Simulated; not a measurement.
Computed results, one entry a study.

```yaml
crystal:
  lattice:
    - [4.3414715, 0.0, 0.0]
    - [-2.1707357, 3.7598246, 0.0]
    - [0.0, 0.0, 7.745609]
  atoms:
    - { symbol: Li, position: [0.0, 0.0, 0.25] }
    - { symbol: Li, position: [0.0, 0.0, 0.75] }
    - { symbol: Li, position: [0.33333333, 0.66666667, 0.585215] }
    - { symbol: Li, position: [0.66666667, 0.33333333, 0.085215] }
    - { symbol: Li, position: [0.66666667, 0.33333333, 0.414785] }
    - { symbol: Li, position: [0.33333333, 0.66666667, 0.914785] }
    - { symbol: As, position: [0.33333333, 0.66666667, 0.25] }
    - { symbol: As, position: [0.66666667, 0.33333333, 0.75] }
basis:
  ecutwfc: 420
  xc_grid: 2
hamiltonian:
  xc: pbesol
  pseudopotentials: { kind: paw, paw: { folder: soft_1 }, xc_functional: pbe }
kpoints:
  mp_grid: { grid: [7, 7, 4] }
scf:
  occupations: { method: fermi_dirac, width: 0.01 }
  max_iter: 150
output:
  forces: true
  stress: true
relax:
  f_tol: 0.01
  max_steps: 60
  cell: {}
checkpoint:
  write: "../pbesol.run"
  compress: false
  write_wavefunctions: false
  write_every: 100000
# title: The energy per atom of Li3As (P6_3/mmc)
# method: plane-wave PAW DFT, PBEsol; relaxation of a reference phase for chemical potentials; PAW set soft_1
# program: unnamed code
# settings: cutoff 420 eV, 7×7×4 k-mesh, smearing width 0.01 eV, PAW set soft 1
# cost: 1 run, 8.7 s in all on 4 threads of Intel Xeon Platinum 8259CL at 2.50GHz (Skylake/Cascade Lake), shared host (the runs of this entry)
# formation energy from Li (bcc) and As (grey arsenic (A7)): -0.714 eV/atom
# volume per atom, start and end: 15.80 and 15.69 Å³
# cell vectors at the end, lengths: 4.329, 4.329, 7.730 Å
```

[Logs are printed without paths, hosts, clocks, repeated set-up lines and the standing remarks that a program may print on its own settings, such as how far it seeks lower states.]

[Hosts, paths, dates, database ids (printed as entryN), source tags and the programs' standing remarks are cut or masked in the printed files.]
